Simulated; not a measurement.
Records of electronic-structure calculations.

SrZrS3 (Pnma): spin-orbit coupling beyond the local functionals. The structure is orthorhombic, space group Pnma (No. 62). Conventional cell: a = 8.504 Å, b = 3.820 Å, c = 13.917 Å, α = 90.00°, β = 90.00°, γ = 90.00°. Sr has 9 S at 3.03 to 3.75 Å nearest. Zr has 6 S at 2.45 to 2.62 Å nearest. S has 2 Zr at 2.56 Å and 3 Sr at 3.11 to 3.35 Å nearest. Nearest to S lie 1 Zr at 2.45 Å and 4 Sr at 3.03 to 3.08 Å. S has 3 Zr at 2.58 to 2.62 Å and 2 Sr at 3.05 to 3.75 Å nearest. Farther neighbours and most contacts between anions are not listed. The calculation used DFT, HSE06 with spin-orbit coupling, plane waves, PAW (and 1 further level or step), with cutoff 420 eV, 2×4×2 k-mesh, smearing width 0.02 eV, default PAW, PAW set soft 2 in one of its runs. The HSE06 is 1.30 eV and the HSE06+SOC is 1.30 eV. It took 2 runs, 8.9 min in all on 1 × NVIDIA H100 80GB HBM3 (shared by 6 runs) with 3 threads of AMD EPYC 7R13 (Zen 3), shared host (the runs of this entry). Spin-orbit coupling changes the gap by −0.004 eV and the least direct gap by −0.004 eV. The program's warnings: device shed. Geometry: measured lattice cell, ions relaxed with LDA; the structure entry is the Materials Project's.

[Runs of the session that timed out or met a known fault of the program may be left out.]

[Cells called generated may have been cut or substituted from an entry of the Crystallography Open Database or the Materials Project.]

[Hosts, paths, dates, database ids (printed as entryN), source tags and the programs' standing remarks are cut or masked in the printed files.]
